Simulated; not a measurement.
# Kohn anomalies in YGa2 (P6/mmm)

Does YGa2 (P6/mmm) have a Kohn anomaly or a soft branch that a wide smearing hides? The first relaxation steps of the session are not shown, so no cell shown is the starting entry, unless a step says so.

Calculated with an electronic-structure code; DFT PBEsol, scalar-relativistic, plane waves, PAW.

**1. The cell after earlier relaxation steps**

It takes space group P6/mmm (No. 191, hexagonal). The conventional cell has a = 4.158 Å, b = 4.158 Å, c = 4.051 Å, α = 90.00°, β = 90.00°, γ = 120.00°. Nearest to Y lie 12 Ga at 3.14 Å. Nearest to Ga lie 3 Ga at 2.40 Å and 6 Y at 3.14 Å. Farther neighbours are not listed.

**2. Relaxing tightly for phonons**

Phonons are second derivatives about the minimum, so the remaining forces must be small: the thresholds are tightened. Earlier relaxation steps are not shown.

input.yaml

```yaml
crystal:
  lattice:
    - [4.1577847091, 0.0, 0.0]
    - [-2.0788923545, 3.6007471815, 0.0]
    - [0.0, 0.0, 4.0512296941]
  atoms:
    - { symbol: "Y", position: [0.0, 0.0, 0.0] }
    - { symbol: Ga, position: [0.3333333333, 0.6666666667, 0.5] }
    - { symbol: Ga, position: [0.6666666667, 0.3333333333, 0.5] }
kpoints:
  mp_grid: { grid: [9, 9, 8] }
hamiltonian:
  xc: pbesol
scf:
  occupations: { method: methfessel_paxton, width: 0.2 }
output:
  forces: true
  stress: true
  eigenvalues: true
relax:
  adjacent_minimum: "off"
  f_tol: 0.001
  max_steps: 60
  cell: { stress_tol: 0.01 }
```

Run with:

```sh
$ dft run input.yaml --threads 4 --pin off --max-ram 8192MiB --backend cpu --events-out ev --progress --plain --runs-dir out
```

Numbers of over 12 decimals in the logs are rounded to 6 here.

Output:

```text
[the first part of the log is left out]
  E_paw        = -6666.965143  (= ΣΔE_a)
  E_vpaw       = -867.776685  (= ΣTr[D̂ρ^β])
  E_aug_tail   = -0.000209  (compensation charges beyond the density's cutoff)
  E_ewald      = -3365.012669
  E_core_change = 1.874728  (= ΣΔE_core)
  E_smearing   = 0.001967  (= −TS)
  E_closure    = 0.000000  (closes the sum)
  Σ components = -11283.640510   (vs F -11283.640510, Δ=0.00e0)
--- Forces (eV/Å), atoms counted from 1 ---
  atom   1  Y      0.00000000     0.00000000     0.00000000
  atom   2  Ga    -0.00000000     0.00000000     0.00000000
  atom   3  Ga     0.00000000    -0.00000000    -0.00000000
  max |Σ_I F_I| component: 1.85e-17 eV/Å
--- Stress (GPa, compression-positive) ---
       -0.004319       0.000000       0.000000
        0.000000      -0.004319      -0.000000
        0.000000      -0.000000      -0.002842
  P = ⅓ Tr σ = -0.0038 GPa (-0.038 kbar)
--- Band table (eV; the first three rows and the last of 60) ---
  k-point 0: bands = ["-31.3500", "-11.4056", "-11.3225", "-11.3225", "-3.7823", "-3.6986", "-3.6986", "-3.6396", "-3.6396", "-3.4947", "-3.4947", "-3.3502", "-3.3502", "-3.2931", "1.0440", "10.1121", "10.1121", "10.7842", "10.9971", "12.3313", "14.1088", "14.1088", "14.9254"]
  k-point 1: bands = ["-31.3492", "-11.4256", "-11.3208", "-11.3208", "-3.7789", "-3.6985", "-3.6985", "-3.6416", "-3.6416", "-3.4970", "-3.4970", "-3.3487", "-3.3487", "-3.2903", "1.1788", "9.5302", "10.2477", "10.2477", "11.9452", "12.4462", "13.2863", "13.2863", "15.6834"]
  k-point 2: bands = ["-31.3473", "-11.4732", "-11.3168", "-11.3168", "-3.7708", "-3.6982", "-3.6982", "-3.6464", "-3.6464", "-3.5022", "-3.5022", "-3.3452", "-3.3452", "-3.2836", "1.5430", "8.1131", "10.6468", "10.6468", "12.4559", "12.4559", "12.7805", "12.9176", "14.6157"]
  k-point 59: bands = ["-31.3375", "-11.5012", "-11.3908", "-11.3908", "-4.0021", "-3.7631", "-3.7631", "-3.7112", "-3.4989", "-3.4989", "-3.3218", "-3.3218", "-3.2968", "-3.1149", "4.5016", "4.5016", "8.2470", "9.6734", "9.6734", "13.9800", "15.0717", "15.0717", "15.2588"]
--- Relaxed structure (2 steps of the walk, 2 accepted, 1 SCFs on fresh bases) ---
  F+E_penalty+E_count = -11283.64051048 eV   max|allowed force component| = 2.652e-16 eV/Å   (the final SCF, on the basis selected at the relaxed cell)
  cell:  # Å, volume = 60.6520 Å³
    - [4.157494, -2.8865439305275513e-11, 0]
    - [-2.078747, 3.600496, 0]
    - [0, 0.0, 4.051829]
  atoms:
    - { symbol: Y, position: [0, 0, 0.0] }
    - { symbol: Ga, position: [0.333333, 0.666667, 0.500000] }
    - { symbol: Ga, position: [0.666667, 0.333333, 0.500000] }
```

The job ended after 4.5 s (4 threads of Arm Neoverse V1, shared host; peak memory 0.49 GiB).

Little changed from the start: no atom moved by 0.005 Å and no cell edge by 0.1 %.

Numbers from this step:

| Quantity | Value |
| --- | --- |
| pressure | -0.003827 GPa |
| volume per atom | 20.22 Å³ |
| metallic on mesh | yes |
| gap on the k-mesh | 0 eV |

The largest force is now zero by symmetry and the largest stress component 0.0043 GPa, small enough for phonons.

**3. Wavevectors along a line: Fermi–Dirac smearing of 0.1 eV**

Each wavevector is solved by itself, so no interpolation smooths a dip of the branch.

input.yaml

```yaml
crystal:
  lattice:
    - [4.157494329, 0.0, 0.0]
    - [-2.0787471645, 3.600495705, 0.0]
    - [0.0, 0.0, 4.0518290341]
  atoms:
    - { symbol: "Y", position: [0.0, 0.0, 0.0] }
    - { symbol: Ga, position: [0.3333333333, 0.6666666667, 0.5] }
    - { symbol: Ga, position: [0.6666666667, 0.3333333333, 0.5] }
kpoints:
  mp_grid: { grid: [12, 12, 12] }
hamiltonian:
  xc: pbesol
scf:
  occupations: { method: fermi_dirac, width: 0.1 }
output:
  eigenvalues: true
phonons:
  method: dfpt
  qpoints:
    - [0, 0, 0]
    - [0.083333333, 0.0, 0.0]
    - [0.166666667, 0.0, 0.0]
    - [0.25, 0.0, 0.0]
    - [0.333333333, 0.0, 0.0]
    - [0.416666667, 0.0, 0.0]
    - [0.5, 0.0, 0.0]
```

Output:

```text
The run solves and reports these wavevectors of phonons.qpoints, in the list's order, at another value: [0.083333333, 0.0, 0.0] as [0.083333, 0.0, 0.0], [0.166666667, 0.0, 0.0] as [0.166667, 0.0, 0.0], [0.333333333, 0.0, 0.0] as [0.333333, 0.0, 0.0], [0.416666667, 0.0, 0.0] as [0.416667, 0.0, 0.0].
[...]
Crystal: 3 atoms, lattice volume = 60.652 Å³
Basis set: ecut = 420 eV, 1183 PW (Γ), exchange–correlation on 60×60×60 points (8 copies of the dense FFT grid, shifted against one another)
Bands: 23, of which v1, the nominal top of the filled ones, is band 19 counted from 1 (18 counted from 0)
Symmetry: 24 space group operations
k-points: 133 of 1728
[...]
SCF iter   1: F=—  HF=-11283.659862 eV  |F-HF|=—  |Δ(HF+E_count)|=         —  Δρ=3.84e-3  dr2=9.67e-3  ethr=1.77e-3  ⟨swp⟩=5.8  Hψ=13187  notcnv=0
[...]
SCF iter  10: F=-11283.656097 eV  HF=-11283.656097 eV  |F-HF|=5.46e-12  |Δ(HF+E_count)|=    0.00e0  Δρ=2.67e-8  dr2=4.17e-13  ethr=1.00e-12  ⟨swp⟩=5.0  Hψ=12651  notcnv=0
SCF 1 converged in 10 iterations: F = -11283.656097 eV  dr2 = 4.17e-13
[...]
NSCF: frozen V_eff on 133 k-points
[...]
DFPT response loops at q = (0, 0, 0) (fractional): preconditioner auto → Kerker (q_TF=auto, 2.513 Å⁻¹) (partly filled bands, converged f_vac=0.000); β = 1.00, the filter's whole step (`scf.mixing.beta` (0.50) is not read by the response loops under this deck's `scf.mixing.preconditioner`; to damp them name `kerker` or `kerker_dos`, under which they read `scf.mixing.beta`, and type it under 1.00, their step now; both keys bind the ground state too); Broyden in place of MSR1
[...]
SCF converged after 10 iterations
Free energy (F): -11283.656097 eV
[...]
Internal energy: -11283.613450 eV  (E = F + TS)
E sigma→0 (E₀):  -11283.634773 eV
Entropy (-TS):   -0.042647 eV (-14.216 meV/atom)
Fermi energy:    10.996469 eV
[...]
--- Band table (eV; the first three rows and the last of 133) ---
  k-point 0: bands = [... 15 lower, 10.1126, 10.1126, 10.7846, 10.9947, 12.3291, 14.1118, 14.1118, 14.9318]
  k-point 1: bands = [... 15 lower, 10.0030, 10.1731, 10.1731, 11.6262, 12.3804, 13.6188, 13.6188, 15.5466]
  k-point 2: bands = [... 15 lower, 9.0434, 10.3530, 10.3530, 12.2626, 12.5326, 12.9833, 12.9833, 15.3621]
  k-point 132: bands = [... 15 lower, 4.5044, 8.2539, 9.6681, 9.6681, 13.9768, 15.0751, 15.0751, 15.2647]
--- Phonons (Γ-DFPT): 4 representative perturbations + reference (Σ response iterations 13) ---
  ASR residual: 9.956e-5 → 0.000e0 eV/Å²; symmetrization residual: 2.861e-6 eV/Å²
  ASR residual per site (eV/Å²): 9.96e-5 1.53e-5 1.53e-5
  Γ frequencies (cm⁻¹): 0.00 0.00 0.00 35.04 146.15 154.56 154.56 277.40 277.40
  non-analytic LO–TO correction: not included (Born effective charges unavailable; polar crystals: no LO–TO splitting at Γ)
--- Phonons (arbitrary-q DFPT): 7 explicit q-points ---
  q = [0, 0, 0] (of the zone-centre solve; hermiticity 5.17e-7, symmetrization 2.97e-12): -0.00 -0.00 -0.00 35.04 146.15 154.56 154.56 277.40 277.40
  q = [0.083333, 0, 0] (4 solved perturbations in 3108 linear systems a pass and spin channel, the states on 1008 of 1728 k-point pairs; hermiticity 6.57e-7, symmetrization 1.67e-11): 24.04 24.99 36.79 42.09 145.34 150.82 152.07 275.88 277.45
[...]
sum rule: each row above includes the acoustic sum rule's correction from the zone centre's row sums; it moved no ω² by more than (0.55 cm⁻¹)²
```

Run time: 14 min. Hardware: 4 threads; peak memory 3.5 GiB; 55 min of CPU time.

The column dr2 measures how far the density is from self-consistency, as an energy; F and HF (Harris–Foulkes) agree once it is small.

Each wavevector solved by linear response. Table of frequency by |q| along the line; 7 of 9 lines:

| \|q\| along the line (Å⁻¹) | mode 1 (cm⁻¹) | mode 2 (cm⁻¹) | mode 3 (cm⁻¹) | mode 4 (cm⁻¹) | mode 5 (cm⁻¹) | mode 6 (cm⁻¹) | mode 7 (cm⁻¹) |
| --- | --- | --- | --- | --- | --- | --- | --- |
| 0.000 | 0 | 0 | 0 | 35.0 | 146 | 155 | 155 |
| 0.145 | 24.0 | 25.0 | 36.8 | 42.1 | 145 | 151 | 152 |
| 0.291 | 41.0 | 46.4 | 47.1 | 79.8 | 143 | 144 | 146 |
| 0.436 | 50.2 | 65.0 | 65.2 | 109 | 140 | 140 | 147 |
| 0.582 | 60.3 | 78.2 | 79.2 | 119 | 134 | 138 | 163 |
| 0.727 | 68.7 | 85.8 | 88.9 | 117 | 128 | 138 | 184 |
| 0.873 | 71.7 | 87.9 | 92.6 | 114 | 126 | 138 | 194 |

**4. Wavevectors along a line: Fermi–Dirac smearing of 0.25 eV**

The smearing blurs the Fermi surface that screens the phonons; a Fermi–Dirac width is an electronic temperature.

Changes to input.yaml since step 3:

```diff
@@ -14,3 +14,3 @@
 scf:
-  occupations: { method: fermi_dirac, width: 0.1 }
+  occupations: { method: fermi_dirac, width: 0.25 }
 output:
```

Wider smearing eases the sum over k-points of a metal but moves the result away from its zero-temperature value.

Output:

```text
band count auto-derived: 24 (N_el = 37.0; filled up to band 19; 23 by the electrons, moments and atoms)
[...]
Crystal: 3 atoms, lattice volume = 60.652 Å³
Basis set: ecut = 420 eV, 1183 PW (Γ), exchange–correlation on 60×60×60 points (8 copies of the dense FFT grid, shifted against one another)
Bands: 24, of which v1, the nominal top of the filled ones, is band 19 counted from 1 (18 counted from 0)
[... 1 set-up line as in the run before ...]
k-points: 133 of 1728
[...]
SCF iter   1: F=—  HF=-11283.768076 eV  |F-HF|=—  |Δ(HF+E_count)|=         —  Δρ=3.39e-3  dr2=5.88e-3  ethr=1.77e-3  ⟨swp⟩=5.2  Hψ=12549  notcnv=0
[...]
SCF iter  10: F=-11283.765948 eV  HF=-11283.765948 eV  |F-HF|=0.00e0  |Δ(HF+E_count)|=  1.82e-12  Δρ=3.39e-8  dr2=7.71e-13  ethr=1.00e-12  ⟨swp⟩=5.0  Hψ=13157  notcnv=0
SCF 1 converged in 10 iterations: F = -11283.765948 eV  dr2 = 7.71e-13
[...]
SCF converged after 10 iterations
Free energy (F): -11283.765948 eV
[...]
Internal energy: -11283.507107 eV  (E = F + TS)
E sigma→0 (E₀):  -11283.636527 eV
Entropy (-TS):   -0.258841 eV (-86.280 meV/atom)
Fermi energy:    11.062706 eV
[...]
--- Band table (eV; the first three rows and the last of 133) ---
  k-point 0: bands = [... 15 lower, 10.1111, 10.1111, 10.7927, 10.9880, 12.3190, 14.1287, 14.1287, 14.9345, ... 1 higher]
  k-point 1: bands = [... 15 lower, 10.0012, 10.1715, 10.1715, 11.6308, 12.3703, 13.6316, 13.6316, 15.5534, ... 1 higher]
  k-point 2: bands = [... 15 lower, 9.0394, 10.3514, 10.3514, 12.2720, 12.5225, 12.9947, 12.9947, 15.3667, ... 1 higher]
  k-point 132: bands = [... 15 lower, 4.4992, 8.2554, 9.6637, 9.6637, 13.9784, 15.0858, 15.0858, 15.2861, ... 1 higher]
[...]
ASR residual: 1.305e-3 → 0.000e0 eV/Å²; symmetrization residual: 3.115e-6 eV/Å²
  ASR residual per site (eV/Å²): 1.30e-3 2.47e-5 2.47e-5
  Γ frequencies (cm⁻¹): 0.00 0.00 0.00 34.65 152.40 153.56 153.56 276.24 276.24
[...]
--- Phonons (arbitrary-q DFPT): 7 explicit q-points ---
[...]
```

Wall time 15 min (4 threads); peak memory 3.6 GiB.

Each wavevector solved by linear response. Frequency against |q| along the line; 7 of 9 lines:

| \|q\| along the line (Å⁻¹) | mode 1 (cm⁻¹) | mode 2 (cm⁻¹) | mode 3 (cm⁻¹) | mode 4 (cm⁻¹) | mode 5 (cm⁻¹) | mode 6 (cm⁻¹) | mode 7 (cm⁻¹) |
| --- | --- | --- | --- | --- | --- | --- | --- |
| 0.000 | 0 | 0 | 0 | 34.6 | 152 | 154 | 154 |
| 0.145 | 23.8 | 24.7 | 36.8 | 41.7 | 151 | 151 | 152 |
| 0.291 | 42.6 | 46.1 | 46.7 | 79.3 | 146 | 146 | 149 |
| 0.436 | 51.3 | 64.7 | 64.7 | 108 | 140 | 145 | 147 |
| 0.582 | 60.6 | 78.5 | 78.7 | 119 | 133 | 142 | 162 |
| 0.727 | 67.4 | 86.8 | 88.4 | 119 | 127 | 140 | 182 |
| 0.873 | 69.9 | 89.5 | 92.1 | 118 | 124 | 140 | 192 |

Against step 3 (now smearing width 0.25 eV), the free energy moves by -36.6 meV an atom.

**5. The lowest branch at each setting**

The lowest frequency by |q| along the line:

| \|q\| along the line (Å⁻¹) | fermi dirac 0.1 eV, k 12x12x12 (cm⁻¹) | fermi dirac 0.25 eV, k 12x12x12 (cm⁻¹) |
| --- | --- | --- |
| 0.000 | 0 | 0 |
| 0.145 | 24.0 | 23.8 |
| 0.291 | 41.0 | 42.6 |
| 0.436 | 50.2 | 51.3 |
| 0.582 | 60.3 | 60.6 |
| 0.727 | 68.7 | 67.4 |
| 0.873 | 71.7 | 69.9 |

**6. What came out**

| Item | Value |
| --- | --- |
| phonon run of the rows without a label of their own | PBEsol, k 12×12×12 |
| lowest branch at the last solved point, Fermi–Dirac 0.1 eV | 71.7 cm⁻¹ at \|q\| = 0.873 Å⁻¹ |
| lowest branch at the last solved point, Fermi–Dirac 0.25 eV | 69.9 cm⁻¹ at \|q\| = 0.873 Å⁻¹ |

No branch softens by more than 4 % of the top frequency as the smearing narrows, so no anomaly that hangs on the smearing shows at these points. The line holds 7 wavevectors, so a narrow dip between them would be missed. Between Fermi–Dirac 0.25 eV and Fermi–Dirac 0.1 eV the largest change, with modes counted by rank of frequency, is in mode 5 at |q| = 0 Å⁻¹, from 152 to 146 cm⁻¹. Where branches cross, a count by rank can hide a softening. At the narrowest width the k mesh may not resolve the Fermi surface, so part of the change can be mesh noise.

[Logs are printed without paths, hosts, clocks, repeated set-up lines and the standing remarks that a program may print on its own settings, such as how far it seeks lower states.]

[Hosts, paths, dates, database ids (printed as entryN), source tags and the programs' standing remarks are cut or masked in the printed files.]
